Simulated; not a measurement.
## Charge state 0 of V_N in Si3N4 (P6_3/m)

How does the lattice of Si3N4 (P6_3/m) respond to V_N at charge 0, and which states lie at the filling edge? The model is a cell of 126 host atoms with 1 N taken out.

Calculated with an electronic-structure code; plane-wave PAW DFT, PBEsol; relaxation of all atoms of a supercell; PAW set soft_1.

## 1. Starting point

The cell holds 125 atoms: 54 Si and 71 N. Cell: a = 13.206 Å, b = 13.206 Å, c = 8.731 Å, α = 90.0°, β = 90.0°, γ = 120.0°. It derives from Si3N4 (space group P6_3/m). Nearest the centre at fractional (0.576, 0.453, 0.583): Si100 at 1.74 Å, Si59 at 1.74 Å, Si56 at 1.74 Å, N62 at 2.78 Å, N122 at 2.82 Å, N81 at 2.82 Å, N115 at 2.82 Å, N74 at 2.82 Å.

Known beforehand: the electronic dielectric constant, (4.29, 4.29, 4.37), and the static one, (8.29, 8.29, 8.25), from a response run on this crystal (DFPT, PBEsol) at that run's own cell.

The cell's shortest repeat is 8.7 Å.

Spin is on, and the cell's moment is fixed at 1 μB.

## 2. Geometry, PBEsol

Random displacements of about 0.04 Å break the site symmetry at the start, so that the relaxation can reach a distorted minimum if there is one. Forces are taken at one point at (¼, ¼, ¼). The electron count is odd, so at least one spin is unpaired; this run locks the moment at 1 μB.

File q0_M1.relax/input.yaml:

```yaml
crystal:
  lattice:
    - [11.43668588, 6.60297367, 0.0]
    - [-11.43668588, 6.60297367, 0.0]
    - [0.0, 0.0, 2.91025578]
  atoms:
    - { symbol: Si, position: [0.0195, 0.806555, 0.75] }
    - { symbol: Si, position: [0.352834, 0.473222, 0.75] }
    - { symbol: Si, position: [0.686167, 0.139889, 0.75] }
    - { symbol: Si, position: [0.212945, 0.0195, 0.25] }
    - { symbol: Si, position: [0.546278, 0.686167, 0.25] }
    - { symbol: Si, position: [0.879612, 0.352834, 0.25] }
    - { symbol: Si, position: [0.139889, 0.453722, 0.25] }
    - { symbol: Si, position: [0.473222, 0.120388, 0.25] }
    - { symbol: Si, position: [0.806555, 0.787055, 0.25] }
    - { symbol: Si, position: [0.193445, 0.212945, 0.75] }
    - { symbol: Si, position: [0.526778, 0.879612, 0.75] }
    - { symbol: Si, position: [0.860111, 0.546278, 0.75] }
    - { symbol: Si, position: [0.120388, 0.647166, 0.75] }
    - { symbol: Si, position: [0.453722, 0.313833, 0.75] }
    - { symbol: Si, position: [0.787055, 0.9805, 0.75] }
    - { symbol: Si, position: [0.313833, 0.860111, 0.25] }
    - { symbol: Si, position: [0.647166, 0.526778, 0.25] }
    - { symbol: Si, position: [0.9805, 0.193445, 0.25] }
    - { symbol: "N", position: [0.0, 0.666667, 0.75] }
    - { symbol: "N", position: [0.333333, 0.333333, 0.75] }
    - { symbol: "N", position: [0.666667, 0.0, 0.75] }
    - { symbol: "N", position: [0.0, 0.333333, 0.25] }
    - { symbol: "N", position: [0.333333, 0.0, 0.25] }
    - { symbol: "N", position: [0.666667, 0.666667, 0.25] }
    - { symbol: "N", position: [0.213458, 0.456533, 0.75] }
    - { symbol: "N", position: [0.546792, 0.123199, 0.75] }
    - { symbol: "N", position: [0.880125, 0.789866, 0.75] }
    - { symbol: "N", position: [0.090259, 0.880125, 0.25] }
    - { symbol: "N", position: [0.423592, 0.546792, 0.25] }
    - { symbol: "N", position: [0.756926, 0.213458, 0.25] }
    - { symbol: "N", position: [0.123199, 0.576408, 0.25] }
    - { symbol: "N", position: [0.456533, 0.243074, 0.25] }
    - { symbol: "N", position: [0.789866, 0.909741, 0.25] }
    - { symbol: "N", position: [0.210134, 0.090259, 0.75] }
    - { symbol: "N", position: [0.543467, 0.756926, 0.75] }
    - { symbol: "N", position: [0.876801, 0.423592, 0.75] }
    - { symbol: "N", position: [0.119875, 0.210134, 0.25] }
    - { symbol: "N", position: [0.453208, 0.876801, 0.25] }
    - { symbol: "N", position: [0.786542, 0.543467, 0.25] }
    - { symbol: "N", position: [0.243074, 0.786542, 0.75] }
    - { symbol: "N", position: [0.576408, 0.453208, 0.75] }
    - { symbol: "N", position: [0.909741, 0.119875, 0.75] }
  supercell: [1, 1, 3]
  defects: [{ vacancy: 82 }]
basis:
  ecutwfc: 420
  xc_grid: 2
hamiltonian:
  xc: pbesol
  pseudopotentials: { kind: paw, paw: { folder: soft_1 }, xc_functional: pbe }
kpoints:
  mp_grid: { grid: [1, 1, 1], shift: [0.25, 0.25, 0.25] }
magnetization:
  spin_polarized: true
  initial_magnetization: 1
  spin_locking: { lock_magnetization: hard }
scf:
  occupations: { method: fixed }
  max_iter: 80
output:
  forces: true
  charged_corrections:
    epsilon: [4.29, 4.29, 4.37]
    static_epsilon: [8.29, 8.29, 8.25]
    defect_position: [0.576408, 0.453209, 0.583333]
relax:
  f_tol: 0.015
  max_steps: 60
  random_displacement: { amplitude: 0.04, seed: 84 }
checkpoint:
  write: "../q0_M1.relax.run"
  compress: false
  write_wavefunctions: true
  write_every: 100000
```

On the command line:

```console
dft run input.yaml --threads 8 --pin off --max-ram 18841MiB --backend cpu --events-out ev --progress --plain --runs-dir out
```

Numbers of over 12 decimals in the logs are rounded to 6 here.

Log:

```text
[... repeated set-up lines and file paths are left out, and long positions are rounded to six places ...]
Engine: dft, aarch64-unknown-linux-gnu
Pseudopotentials: kind: paw
Pseudopotential: Si, paw, valence charge 4, recommended cutoff 420 eV (normal), soft_1/Si.paw
Pseudopotential: N, paw, valence charge 5, recommended cutoff 420 eV (normal), soft_1/N.paw
Functional definition: PBEsol
  exchange = pbesol_x
  correlation = pbesol_c
Crystal: 125 atoms, lattice volume = 1318.628 Å³
Basis set: ecut = 420 eV, 25805 PW (Γ), exchange–correlation on 180×180×120 points (8 copies of the dense FFT grid, shifted against one another)
Bands: 411, of which v1, the nominal top of the filled ones, is band 286 counted from 1 (285 counted from 0)
Symmetry: 1 space group operations
k-points: 1
Non-local potential: Si, projectors of the file, l = 0: 2, l = 1: 2, l = 2: 1
Non-local potential: N, projectors of the file, l = 0: 2, l = 1: 2, l = 2: 1
PAW form: soft (Blöchl's): semilocal exchange-correlation on the pseudo side does not see the compensation charge
PAW frozen core: Si, regenerated for the run's functional, and the local potential with it (the file was generated under x = pbe(κ = 0.804, μ = 0.219515), c = pbe(β = 0.066725))
PAW frozen core: N, regenerated for the run's functional, and the local potential with it (the file was generated under x = pbe(κ = 0.804, μ = 0.219515), c = pbe(β = 0.066725))
PAW one-centre angular grid: Si, 110 points (default); XC on 64 Gauss nodes
PAW one-centre angular grid: N, 110 points (default); XC on 64 Gauss nodes
Initial density: superposition of atomic densities (chi_scale 0.1, normalization cell, long waves kept (reshape's long-wave potential 0.17 eV rms))
Starting moments: Σ|m| = 1 μB on 125 of 125 sites
Initial wavefunctions: pseudopotential atomic-orbital guess
Functional: x = pbesol(κ = 0.804, μ = 0.123457), c = pbesol(β = 0.046)
SCF iter   1: F=—  HF=-60670.867169 eV  |F-HF|=—  |Δ(HF+E_count)|=         —  Δρ=7.35e-2 (↑7.31e-2 ↓7.35e-2)  dr2=2.98e2  dr2_m=9.38e-2  M=1.000 μB ∫|m|=1.023 μB  β_m=0.30  ethr=3.10e-3  ⟨swp⟩=6.0  Hψ=3266  notcnv=0  defer=242
preconditioner: auto → Resta (q_TF=auto, 2.373 Å⁻¹)  ε∞=3.6  [insulator: Δε(μ)=0.102 eV  Ē_g=15.294 eV  n_scr=282 (ndim 8)  ℏωp=24.4 eV  f_vac=0.009  ε∞_Penn≈3.6]
spin=Collinear: Resta preconditioning applied to the charge; magnetization (m = ρ↑ − ρ↓) channel mixes plain (no charge-response kernel on spin).
SCF iter   2: F=—  HF=-60598.698370 eV  |F-HF|=—  |Δ(HF+E_count)|=    7.22e1  Δρ=3.75e-2 (↑3.72e-2 ↓3.75e-2)  dr2=7.50e1  dr2_m=4.72e-2  M=1.000 μB ∫|m|=1.021 μB  β_m=0.44  ethr=3.10e-3  ⟨swp⟩=3.0  Hψ=1414  notcnv=0  defer=247
SCF iter   3: F=—  HF=-60577.609489 eV  |F-HF|=—  |Δ(HF+E_count)|=    2.11e1  Δρ=1.39e-2 (↑1.39e-2 ↓1.39e-2)  dr2=5.25e0  dr2_m=7.83e-3  M=1.000 μB ∫|m|=1.068 μB  β_m=0.70  ethr=3.10e-3  ⟨swp⟩=3.0  Hψ=1283  notcnv=0  defer=246
SCF iter   4: F=—  HF=-60576.774755 eV  |F-HF|=—  |Δ(HF+E_count)|=   8.35e-1  Δρ=4.21e-3 (↑4.21e-3 ↓1.54e-3)  dr2=6.11e-1  dr2_m=4.05e-2  M=1.000 μB ∫|m|=1.148 μB  β_m=0.59  ethr=9.19e-4  ⟨swp⟩=3.0  Hψ=1006  notcnv=0  defer=247
SCF iter   5: F=—  HF=-60576.741435 eV  |F-HF|=—  |Δ(HF+E_count)|=   3.33e-2  Δρ=1.07e-3 (↑1.07e-3 ↓8.82e-4)  dr2=6.21e-2  dr2_m=1.20e-3  M=1.000 μB ∫|m|=1.065 μB  β_m=0.71  ethr=1.07e-4  ⟨swp⟩=4.0  Hψ=877  notcnv=0  defer=247
SCF iter   6: F=—  HF=-60576.763259 eV  |F-HF|=—  |Δ(HF+E_count)|=   2.18e-2  Δρ=5.51e-4 (↑5.51e-4 ↓4.40e-4)  dr2=1.49e-2  dr2_m=4.32e-4  M=1.000 μB ∫|m|=1.060 μB  β_m=0.86  ethr=1.09e-5  ⟨swp⟩=3.0  Hψ=949  notcnv=0  defer=247
SCF iter   7: F=—  HF=-60576.774455 eV  |F-HF|=—  |Δ(HF+E_count)|=   1.12e-2  Δρ=2.63e-4 (↑2.63e-4 ↓2.45e-4)  dr2=3.84e-3  dr2_m=2.34e-5  M=1.000 μB ∫|m|=1.064 μB  β_m=0.77  ethr=2.61e-6  ⟨swp⟩=3.0  Hψ=1135  notcnv=0  defer=247
SCF iter   8: F=—  HF=-60576.774698 eV  |F-HF|=—  |Δ(HF+E_count)|=   2.42e-4  Δρ=9.06e-5 (↑9.06e-5 ↓7.36e-5)  dr2=4.85e-4  dr2_m=7.19e-6  M=1.000 μB ∫|m|=1.064 μB  β_m=0.82  ethr=6.73e-7  ⟨swp⟩=2.0  Hψ=1275  notcnv=0  defer=247
SCF iter   9: F=—  HF=-60576.775199 eV  |F-HF|=—  |Δ(HF+E_count)|=   5.01e-4  Δρ=4.08e-5 (↑4.08e-5 ↓2.87e-5)  dr2=8.46e-5  dr2_m=2.49e-6  M=1.000 μB ∫|m|=1.064 μB  β_m=0.87  ethr=8.49e-8  ⟨swp⟩=2.0  Hψ=1069  notcnv=0  defer=247
SCF iter  10: F=—  HF=-60576.775297 eV  |F-HF|=—  |Δ(HF+E_count)|=   9.83e-5  Δρ=1.64e-5 (↑1.64e-5 ↓1.33e-5)  dr2=1.11e-5  dr2_m=3.39e-7  M=1.000 μB ∫|m|=1.064 μB  β_m=0.80  ethr=1.48e-8  ⟨swp⟩=2.0  Hψ=1149  notcnv=0  defer=247
SCF iter  11: F=—  HF=-60576.775303 eV  |F-HF|=—  |Δ(HF+E_count)|=   5.20e-6  Δρ=8.78e-6 (↑8.78e-6 ↓3.85e-6)  dr2=2.02e-6  dr2_m=2.12e-7  M=1.000 μB ∫|m|=1.064 μB  β_m=0.85  ethr=9.85e-10  ⟨swp⟩=4.0  Hψ=2144  notcnv=0
SCF iter  12: F=—  HF=-60576.775303 eV  |F-HF|=—  |Δ(HF+E_count)|=   7.18e-7  Δρ=4.78e-6 (↑4.78e-6 ↓1.92e-6)  dr2=6.07e-7  dr2_m=6.41e-8  M=1.000 μB ∫|m|=1.064 μB  β_m=0.82  ethr=3.54e-10  ⟨swp⟩=3.0  Hψ=1803  notcnv=0
SCF iter  13: F=-60576.775303 eV  HF=-60576.775303 eV  |F-HF|=3.83e-8  |Δ(HF+E_count)|=   1.33e-9  Δρ=1.24e-6 (↑1.24e-6 ↓7.71e-7)  dr2=5.77e-8  dr2_m=2.94e-9  M=1.000 μB ∫|m|=1.064 μB  ethr=1.06e-10  ⟨swp⟩=3.0  Hψ=1695  notcnv=0
SCF 1 converged in 13 iterations: F = -60576.775303 eV  dr2 = 5.77e-8
  greatest PAW one-centre occupation: 0.799 electrons in one spin orbital (limit 2), on the N atom at site 73 (counted from 0), in its partial waves of l = 0
relax step   1: F+E_penalty+E_count = -60576.77530336 eV  Δ(F+E_penalty+E_count) = +0.000e0 eV  max|allowed force component| = 2.769e0 eV/Å  Δτ_max = 0.0000 Å  (13 SCF iters, dr2 threshold 5.63e-6 eV, accepted)
[...]
relax step   2: F+E_penalty+E_count = -60579.25750134 eV  Δ(F+E_penalty+E_count) = -2.482e0 eV  max|allowed force component| = 1.296e0 eV/Å  Δτ_max = 0.1319 Å  (6 SCF iters, dr2 threshold 1.00e-4 eV, accepted)
relax step   3: F+E_penalty+E_count = -60580.28473313 eV  Δ(F+E_penalty+E_count) = -1.027e0 eV  max|allowed force component| = 1.005e0 eV/Å  Δτ_max = 0.1746 Å  (6 SCF iters, dr2 threshold 1.00e-4 eV, accepted)
relax step   4: F+E_penalty+E_count = -60580.24921784 eV  Δ(F+E_penalty+E_count) = +3.552e-2 eV  max|allowed force component| = 1.189e0 eV/Å  Δτ_max = 0.2000 Å  (6 SCF iters, dr2 threshold 1.00e-4 eV, rejected (line search))
relax step   5: F+E_penalty+E_count = -60580.42509150 eV  Δ(F+E_penalty+E_count) = -1.404e-1 eV  max|allowed force component| = 2.590e-1 eV/Å  Δτ_max = 0.1000 Å  (8 SCF iters, accepted)
relax step   6: F+E_penalty+E_count = -60580.45073576 eV  Δ(F+E_penalty+E_count) = -2.564e-2 eV  max|allowed force component| = 8.984e-2 eV/Å  Δτ_max = 0.0267 Å  (6 SCF iters, dr2 threshold 4.45e-6 eV, accepted)
relax step   7: F+E_penalty+E_count = -60580.39398976 eV  Δ(F+E_penalty+E_count) = +5.675e-2 eV  max|allowed force component| = 6.988e-1 eV/Å  Δτ_max = 0.0872 Å  (8 SCF iters, dr2 threshold 5.36e-7 eV, rejected (line search))
relax step   8: F+E_penalty+E_count = -60580.45499413 eV  Δ(F+E_penalty+E_count) = -4.258e-3 eV  max|allowed force component| = 7.568e-2 eV/Å  Δτ_max = 0.0247 Å  (8 SCF iters, accepted)
relax step   9: F+E_penalty+E_count = -60580.45574134 eV  Δ(F+E_penalty+E_count) = -7.472e-4 eV  max|allowed force component| = 3.151e-2 eV/Å  Δτ_max = 0.0043 Å  (5 SCF iters, dr2 threshold 6.89e-7 eV, accepted)
[...]
relax step  10: F+E_penalty+E_count = -60580.45590393 eV  Δ(F+E_penalty+E_count) = -1.626e-4 eV  max|allowed force component| = 1.170e-2 eV/Å  Δτ_max = 0.0047 Å  (6 SCF iters, accepted)
NSCF: frozen V_eff on 1 k-points
the band table was solved once a step of the walk had ended and its energy, with any forces and stress, was formed, with the checks that follow a solve (4270 applications of the Hamiltonian). They found nothing against the state; [...]
SCF converged after 6 iterations
Stability checked in part: among states of this total moment the steps that led to this state did not find it unstable. No probe was made; neither looks for a lower state of another moment (fixed_total_moment; see scf.lower_state_search)
Magnetization: 1.0000 μB (286.0000 up, 285.0000 down)
Absolute magnetization: 1.0720 μB (∫|ρ↑−ρ↓|, with the PAW one-centre terms)
Spin contamination: 0.0029 ħ² per cell (⟨S²⟩ above its minimum at these occupations)
Per-site moments (μB) at R_I (Å): [(-3.6641057367869e-6, 0.716445), (4.31016493599259e-5, 0.714233), (8.48361234218433e-5, 0.715056), [... 122 left out ...]
Free energy (F): -60580.455904 eV
Harris-Foulkes:  -60580.455904 eV  (|F-HF|=1.67e-9)
Internal energy: -60580.455904 eV  (E = F + TS)
E sigma→0 (E₀):  -60580.455904 eV
Fermi energy:    9.562226 (↑ 9.562226, ↓ 7.830004) eV
--- Per-component energies (eV) ---
  E_band       = 459.974454
  E_kinetic    = 11805.749752
  E_local      = -18205.463205  (includes V_loc(G=0)·N_el)
  E_nonlocal   = 3635.485829
  E_hartree    = 6424.988683
  E_xc         = -7310.113222
  E_vxc        = -8050.317904  (∫ρ·V_xc dr)
  E_paw        = -35669.685456  (= ΣΔE_a)
  E_vpaw       = -1575.520475  (= ΣTr[D̂ρ^β])
  E_aug_tail   = 0.063566  (compensation charges beyond the density's cutoff)
  E_ewald      = -21265.181144
  E_core_change = 3.699294  (= ΣΔE_core)
  E_smearing   = -0.000000  (= −TS)
  E_closure    = -0.000000  (closes the sum)
  Σ components = -60580.455904   (vs F -60580.455904, Δ=0.00e0)
--- Forces (eV/Å), atoms counted from 1 ---
  atom   1  Si     0.00024667     0.00153227     0.00103663
  atom   2  Si    -0.00001509     0.00122118     0.00048182
  [... 53 atoms left out ...]
  atom  56  Si    -0.00058552     0.00000370     0.00947071
  [... 2 atoms left out ...]
  atom  59  Si     0.00039997    -0.00957248     0.00345566
  [... 2 atoms left out ...]
  atom  62  N      0.00489591    -0.00370329     0.00105834
  [... 3 atoms left out ...]
  atom  66  N     -0.00335968     0.00729009    -0.00416279
  [... 7 atoms left out ...]
  atom  74  N     -0.00518772     0.00322700     0.00164752
  [... 6 atoms left out ...]
  atom  81  N      0.01169771     0.00892778     0.00380398
  [... 18 atoms left out ...]
  atom 100  Si     0.00067642     0.00518290     0.00172600
  [... 6 atoms left out ...]
  atom 107  N      0.00765319    -0.00169610     0.00127926
  [... 7 atoms left out ...]
  atom 115  N      0.00003772    -0.00454547    -0.00523916
  [... 6 atoms left out ...]
  atom 122  N     -0.00615481    -0.00241914    -0.00542553
  [... 3 atoms left out ...]
  max |Σ_I F_I| component: 4.54e-5 eV/Å
--- Band table (eV) ---
  k-point 0 ↑: bands = ["-9.8645", "-9.7142", "-9.6597", "-9.2320", [... 403 left out ...] "17.0586", "17.0915", "17.1133", "17.1215"]
  k-point 0 ↓: bands = ["-9.8607", "-9.7130", "-9.6511", "-9.2281", [... 403 left out ...] "17.0675", "17.1020", "17.1254", "17.1311"]
--- Relaxed structure (10 steps of the walk, 8 accepted, 0 SCFs on fresh bases) ---
  F+E_penalty+E_count = -60580.45590393 eV   max|allowed force component| = 1.170e-2 eV/Å
  atoms:
    - { symbol: Si, position: [0.017744, 0.805336, 0.252312] }
    - { symbol: Si, position: [0.352754, 0.472564, 0.249311] }
    [... 53 atoms left out ...]
    - { symbol: Si, position: [0.463581, 0.324695, 0.564468] }
    [... 2 atoms left out ...]
    - { symbol: Si, position: [0.632381, 0.511806, 0.427447] }
    [... 2 atoms left out ...]
    - { symbol: N, position: [0.338209, 0.337126, 0.580359] }
    [... 3 atoms left out ...]
    - { symbol: N, position: [0.661097, 0.658272, 0.424846] }
    [... 7 atoms left out ...]
    - { symbol: N, position: [0.454769, 0.239433, 0.406900] }
    [... 6 atoms left out ...]
    - { symbol: N, position: [0.777609, 0.534736, 0.423528] }
    [... 18 atoms left out ...]
    - { symbol: Si, position: [0.650301, 0.531474, 0.752149] }
    [... 6 atoms left out ...]
    - { symbol: N, position: [0.668136, 0.670888, 0.756942] }
    [... 7 atoms left out ...]
    - { symbol: N, position: [0.468869, 0.255195, 0.736344] }
    [... 6 atoms left out ...]
    - { symbol: N, position: [0.788021, 0.543582, 0.753837] }
    [... 3 atoms left out ...]
```

Elapsed: 5.3 min, on 8 threads of Arm Neoverse V1, shared host; peak memory 5.5 GiB; 40 min of CPU time.

Step by step:

```
step  energy less that of the first step (eV)  largest force component (eV/Å)
   1                                   0.0000                          2.7687
   2                                  -2.4822                          1.2961
   3                                  -3.5094                          1.0051
   4                                  -3.4739                          1.1889
   5                                  -3.6498                          0.2590
   6                                  -3.6754                          0.0898
   7                                  -3.6187                          0.6988
   8                                  -3.6797                          0.0757
   9                                  -3.6804                          0.0315
  10                                  -3.6806                          0.0117
```

Relaxation steps 4, 7 were tried and not accepted.

The atoms that moved most (Å, from the sites as typed, ahead of the random displacement):

```
atom      dx      dy      dz  length
Si59   0.001  -0.197   0.094   0.218
Si56  -0.013   0.137  -0.165   0.214
N115   0.001   0.161  -0.119   0.201
 N81  -0.004  -0.117   0.060   0.131
 N66   0.031  -0.092   0.071   0.121
 N74   0.020  -0.036  -0.085   0.095
Si97  -0.002   0.050  -0.071   0.087
Si91  -0.029   0.051  -0.057   0.082
```

The largest force component ends at 0.0117 eV/Å, within the tolerance of 0.015 eV/Å. The energy fell by 3.68 eV, counted from the randomly displaced start.

The atoms nearest to the centre after the run:

```
 atom  distance (Å)
 Si59         1.557
 Si56         1.612
Si100         1.784
 N115         2.632
  N81         2.703
  N62         2.725
  N66         2.733
 N122         2.849
  N74         2.896
```

## 3. A series in pseudopotential files

File q0_M1.fdefault/input.yaml:

```yaml
crystal:
  checkpoint: "../q0_M1.relax.run"
  host: checkpoint
basis:
  ecutwfc: 420
  xc_grid: 2
hamiltonian:
  xc: pbesol
  pseudopotentials: { kind: paw, paw: { folder: soft_1 }, xc_functional: pbe }
kpoints:
  mp_grid: { grid: [1, 1, 1], shift: [0.25, 0.25, 0.25] }
magnetization:
  spin_polarized: true
  initial_magnetization: 1
  spin_locking: { lock_magnetization: hard }
scf:
  occupations: { method: fixed }
  max_iter: 80
output:
  forces: true
  charged_corrections:
    epsilon: [4.29, 4.29, 4.37]
    static_epsilon: [8.29, 8.29, 8.25]
    defect_position: [0.576408, 0.453209, 0.583333]
  eigenvalues: true
checkpoint:
  write: "../q0_M1.fdefault.run"
  compress: false
  write_wavefunctions: false
  write_every: 100000
```

Single points on the same structure, on Arm Neoverse V1, shared host:

```
                           setting  threads  largest force (eV/Å)  SCF cycles     time  peak memory (GiB)
              kind paw ecutwfc 420        8                 0.012          11     58 s                5.1
kind paw source dft ecutwfc 950        8                 0.019          12  6.6 min                 15
              kind nc ecutwfc 1200        8                 0.025          11  4.8 min                 12
```

## 4. Summary of results

| Property | Result |
| --- | --- |
| charge | 0 |
| total moment | 1.00 μB, locked in the input |
| energy gained in the first finished relaxation of this state as set up | 3.68 eV, from the randomly displaced start |
| largest displacement from the ideal sites | 0.22 Å |
| atoms nearest to the centre | Si 1.56, Si 1.61, Si 1.78, N 2.63, N 2.70, N 2.72, N 2.73 Å |

What this shows: At charge 0 the cell relaxes by 3.68 eV from its start (a figure that depends in part on that start) in its first finished relaxation; after the last one (PBEsol) atoms stand up to 0.22 Å from the ideal sites. The energy fell by 3.681 eV from the randomly displaced start; against the sites as typed, Si59 ends farthest off, by 0.22 Å. The character of the states at the filling edge was not obtained, because no run with that analysis finished for this charge. Limits: one k-point off the zone centre stands for the whole zone; the images are only 8.7 Å apart; PBEsol makes the gap too small and tends to spread out bound carriers.

[Logs are printed without paths, hosts, clocks, repeated set-up lines and the standing remarks that a program may print on its own settings, such as how far it seeks lower states.]

[Hosts, paths, dates, database ids (printed as entryN), source tags and the programs' standing remarks are cut or masked in the printed files.]

[A defect's name tells the site on which it was built; relaxed atoms can leave that site.]

[For some hosts the program warned that the k-mesh of the response run may be too coarse for force constants and the static dielectric constant; such warnings are not shown here.]
